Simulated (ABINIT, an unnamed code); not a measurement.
# A GW run on PbBrCl (P4/nmm) in ABINIT, with inputs changed, part 2 of 2

What do changed inputs do to GW on PbBrCl (P4/nmm)?

ABINIT 10.8.3; LDA and many-body steps on it, plane waves. Known limits of the many-body steps: not at the basis limit; no spin-orbit coupling; coarse k mesh.

So far. Step 2 (Screening, 2×2×1 mesh, 161 bands, screening to 114.3 eV): Local fields lower ε∞ by 13 %. On a Γ-centred mesh this coarse the value itself is usually too large, while a short band sum pulls it down. Step 3 (Base): The gap on the mesh goes from 3.64 eV to 5.42 eV, a correction of +1.78 eV.

### 4. Fewer bands in the self-energy

Level of this step: G0W0 on LDA, plane waves, norm-conserving pseudopotentials (ABINIT).

run.abi

```
acell 3*1.0 Angstrom
rprim 
  4.703055000000 0.000000000000 0.000000000000
  0.000000000000 4.703055000000 0.000000000000
  0.000000000000 0.000000000000 7.902407000000
ntypat 3
znucl 82 35 17
natom 6
typat 1 1 2 2 3 3
xred 
  0.500000000000 0.000000000000 0.766938000000
  0.000000000000 0.500000000000 0.233062000000
  0.000000000000 0.500000000000 0.635174000000
  0.500000000000 0.000000000000 0.364826000000
  0.000000000000 0.000000000000 0.000000000000
  0.500000000000 0.500000000000 0.000000000000
pp_dirpath "pseudos"
pseudos "Pb.upf, Br.upf, Cl.upf"
ecut 34
ngkpt 2 2 1
nshiftk 1
shiftk 0 0 0
kptopt 1
chksymbreak 0
istwfk *1
occopt 1
irdwfk 1
optdriver 4
nband 52
gwcalctyp 0
ecutsigx 34
symsigma 1
nkptgw 3
kptgw 
  0.5000000000 0.5000000000 0.0000000000
  0.5000000000 0.0000000000 0.0000000000
  0.0000000000 0.0000000000 0.0000000000
bdgw 
  45 48
  45 48
  44 49
ecuteps 4.2
irdscr 1
ppmodel 1
indata_prefix "in"
outdata_prefix "out"
tmpdata_prefix "tmp"
```

Command:

```sh
OMP_NUM_THREADS=1 mpirun -n 4 abinit run.abi > log
```

Log:

```text
.Version 10.8.3 of ABINIT. v10.8.2 released Aug 2026.

 Symmetries : space group P4/n m m (#129); Bravais tP (primitive tetrag.)
[... echo of the input left out ...]
== DATASET  1 ==================================================================
-   mpi_nproc: 4, omp_nthreads: 1 (-1 if OMP is not activated)

--- !DatasetInfo
iteration_state: {dtset: 1, }
dimensions: {natom: 6, nkpt: 3, mband: 52, nsppol: 1, nspinor: 1, nspden: 1, mpw: 11227, }
cutoff_energies: {ecut:  34.0, pawecutdg:  -1.0, }
electrons: {nelect:   9.20000000E+01, charge:   0.00000000E+00, occopt:   1.00000000E+00, tsmear:   1.00000000E-02, }

 SIGMA: Calculation of the GW corrections

 Based on a program developped by R.W. Godby, V. Olevano, G. Onida, and L. Reining.
 Incorporated in ABINIT by V. Olevano, G.-M. Rignanese, and M. Torrent.
.Using double precision arithmetic ; gwpc =  8

[... cell and pseudopotentials left out ...]
--------------------------------------------------------------------------------

 ==== K-mesh for the wavefunctions ====
 Number of points in the irreducible wedge :     3
[... list of points left out ...]
 Together with 16 symmetry operations and time-reversal symmetry
 yields     4 points in the full Brillouin Zone.

 ==== Q-mesh for screening function ====
 Number of points in the irreducible wedge :     3
[... list of points left out ...]
 Together with 16 symmetry operations and time-reversal symmetry
 yields     4 points in the full Brillouin Zone.

 vcoul_init : cutoff-mode = AUXILIARY_FUNCTION
 q-points for optical limit:   1
     1)      0.000010    0.000020    0.000030
 setmesh: FFT mesh size selected  =    48x   48x   80
          total number of points  =       184320

 Number of electrons calculated from density =   92.0000; Expected =   92.0000
[...]
Perturbative Calculation

--- !SelfEnergy_ee
iteration_state: {dtset: 1, }
kpoint     : [   0.500,    0.500,    0.000, ]
spin       : 1
KS_gap     :    4.315
QP_gap     :    6.402
Delta_QP_KS:    2.086
data: !SigmaeeData |
     Band     E0 <VxcDFT>   SigX SigC(E0)      Z dSigC/dE  Sig(E)    E-E0       E
       45   2.474 -15.003 -19.261   4.593   0.811  -0.234 -14.732   0.271   2.745
       46   2.474 -15.003 -19.261   4.593   0.811  -0.234 -14.732   0.271   2.745
       47   6.790 -12.424  -8.155  -1.486   0.847  -0.181 -10.067   2.358   9.147
[...]
--- !SelfEnergy_ee
iteration_state: {dtset: 1, }
kpoint     : [   0.500,    0.000,    0.000, ]
spin       : 1
KS_gap     :    3.748
QP_gap     :    5.586
Delta_QP_KS:    1.838
data: !SigmaeeData |
     Band     E0 <VxcDFT>   SigX SigC(E0)      Z dSigC/dE  Sig(E)    E-E0       E
[...]
--- !SelfEnergy_ee
iteration_state: {dtset: 1, }
kpoint     : [   0.000,    0.000,    0.000, ]
spin       : 1
KS_gap     :    4.347
QP_gap     :    6.406
Delta_QP_KS:    2.059
data: !SigmaeeData |
     Band     E0 <VxcDFT>   SigX SigC(E0)      Z dSigC/dE  Sig(E)    E-E0       E
[...]
48   6.504 -12.003  -7.677  -1.571   0.844  -0.185  -9.678   2.326   8.830
       49   6.504 -12.003  -7.677  -1.571   0.844  -0.185  -9.678   2.326   8.830

 New Fermi energy :        1.673432E-01 Ha ,    4.553641E+00 eV

 === QP Band Gaps ===
  >>>> For spin  1
   Minimum direct gap =   5.5856 [eV], located at k-point      :   0.5000  0.0000  0.0000
   Fundamental gap    =   5.5856 [eV], Top of valence bands at :   0.5000  0.0000  0.0000
                                       Bottom of conduction at :   0.5000  0.0000  0.0000

== END DATASET(S) ==============================================================
================================================================================

 -outvars: echo values of variables after computation  --------
           etotal      0.0000000000E+00
            nband          52
             nkpt           3
          spgroup         129
 [... the other variables as echoed above ...]

 Calculation completed.
```

Numbers from this step:

```
G0W0 gap on the points computed              : 5.586 eV
starting gap on the mesh                     : 3.637 eV
k of the valence top                         : 0.5, 0, 0
k of the conduction bottom                   : 0.5, 0, 0
Z at the valence top                         : 0.809
Z at the conduction bottom                   : 0.847
least direct G0W0 gap on the computed points : 5.586 eV
```

### 5. Contour deformation on a plasmon-pole file

run.abi, as its differences from that of step 4:

```diff
@@ -28,4 +28,4 @@
 optdriver 4
-nband 52
-gwcalctyp 0
+nband 161
+gwcalctyp 2
 ecutsigx 34
@@ -43,3 +43,2 @@
 irdscr 1
-ppmodel 1
 indata_prefix "in"
```

Log:

```text
.Version 10.8.3 of ABINIT. v10.8.2 released Aug 2026.

 Symmetries : space group P4/n m m (#129); Bravais tP (primitive tetrag.)
================================================================================
 Values of the parameters that define the memory need of the present run
     intxc =       0    ionmov =       0      iscf =       7    lmnmax =       6
     lnmax =       6     mgfft =      80  mpssoang =       3    mqgrid =    3920
     natom =       6  nloc_mem =       1    nspden =       1   nspinor =       1
    nsppol =       1      nsym =      16    n1xccc =    2501    ntypat =       3
    occopt =       1   xclevel =       1
-    mband =         161        mffmem =           1         mkmem =           1
       mpw =       11227          nfft =      184320          nkpt =           3
================================================================================
  Rough estimation (10% accuracy) of disk space for files :
================================================================================

--------------------------------------------------------------------------------
------------- Echo of variables that govern the present computation ------------
--------------------------------------------------------------------------------
 -outvars: echo values of preprocessed input variables --------
            acell      1.8897261259E+00  1.8897261259E+00  1.8897261259E+00 Bohr

             bdgw          45      48      45      48      44      49
      chksymbreak           0
             ecut      3.40000000E+01 Hartree
          ecuteps      4.20000000E+00 Hartree
         ecutsigx      3.40000000E+01 Hartree
          ecutwfn      3.40000000E+01 Hartree
-          fftalg         312
        gwcalctyp           2
           irdscr           1
[...]
setmesh: FFT mesh size selected  =    48x   48x   80
          total number of points  =       184320

 Number of electrons calculated from density =   92.0000; Expected =   92.0000
 average of density, n =  0.077996
 r_s =    1.4519
 omega_plasma =   26.9396 [eV]

 === KS Band Gaps ===
  >>>> For spin  1
   Minimum direct gap =   3.7480 [eV], located at k-point      :   0.5000  0.0000  0.0000
   Fundamental gap    =   3.6374 [eV], Top of valence bands at :   0.5000  0.5000  0.0000
                                       Bottom of conduction at :   0.5000  0.0000  0.0000
 SIGMA fundamental parameters:
 CONTOUR DEFORMATION
 number of plane-waves for SigmaX                11227
 number of plane-waves for SigmaC and W            469
 number of plane-waves for wavefunctions         11227
 number of bands                                   161
 number of independent spin polarizations            1
 number of spinorial components                      1
 number of k-points in IBZ                           3
 number of q-points in IBZ                           3
 number of symmetry operations                      16
 number of k-points in BZ                            4
 number of q-points in BZ                            4
 number of frequencies for dSigma/dE                 9
 frequency step for dSigma/dE [eV]                0.25
 number of omega for Sigma on real axis              0
 max omega for Sigma on real axis  [eV]           0.00
 zcut for avoiding poles [eV]                     0.10

 EPSILON^-1 parameters (SCR file):
 dimension of the eps^-1 matrix on file            469
 dimension of the eps^-1 matrix used               469
 number of plane-waves for wavefunctions         11227
 number of bands                                   161
 number of q-points in IBZ                           3
 number of frequencies                               2
 number of real frequencies                          1
 number of imag frequencies                          1

 matrix elements of self-energy operator (all in [eV])

 Perturbative Calculation

--- !ERROR
message: |
    Fatal error

--- !ERROR
message: |
    Fatal error

--- from the log ---
Fatal error
```

The run stopped with an error.

The fault put into this input: contour deformation on a plasmon-pole file.

### 6. The runs together

```csv
run,mesh,bands,screening cutoff (eV),DFT gap (eV),gap on the mesh (eV),direct (eV),ε∞ used
base,2×2×1,161,114.3,3.637,5.417,5.420,5.91
fewer bands in the self-energy,2×2×1,52,114.3,3.637,5.586,5.586,5.91
```

### 7. Summary of results

| Quantity | Value |
| --- | --- |
| base | 5.417 eV |
| fewer bands in the self-energy | 5.586 eV |
| known limits | not at the basis limit; no spin-orbit coupling; coarse k mesh |

What this shows: Fewer bands in the self-energy: +0.169 eV against base (keys changed: nband). Bands and cutoff are finite, so the gap is not at the basis limit. The miss can reach some tenths of an eV and take either sign; the mesh is an error of its own. A denser mesh or path gives a starting gap of 2.89 eV: the GW mesh misses a band edge, so its gaps are not the fundamental one. The 2×2×1 mesh is coarse for this cell, which bears on the long-range parts of exchange and screening. Where an edge is built on 6p states of lead, bismuth or thallium, scalar-relativistic gaps usually stand too wide, by a few tenths to over one eV. The many-body steps are scalar-relativistic: spin-orbit coupling is not in them.

[Paths, hosts, dates, memory and timing lines, banners, echoed tables and standing remarks are left out of the program output.]

[Logs are printed without paths, hosts, clocks, repeated set-up lines and the standing remarks that a program may print on its own settings, such as how far it seeks lower states.]

[Runs of the session that timed out or met a known fault of the program may be left out.]

[Hosts, paths, dates, database ids (printed as entryN), source tags and the programs' standing remarks are cut or masked in the printed files.]

[G0W0 gaps are taken among the corrected bands and points alone; a level outside them can change the order at an edge.]

[Where the unnamed code stands beside ABINIT at settings called matched, ABINIT's density can come from a denser mesh and the files from another edition; pairs whose starting gaps differed by over 0.03 eV were left out, so agreement reads better than it is.]
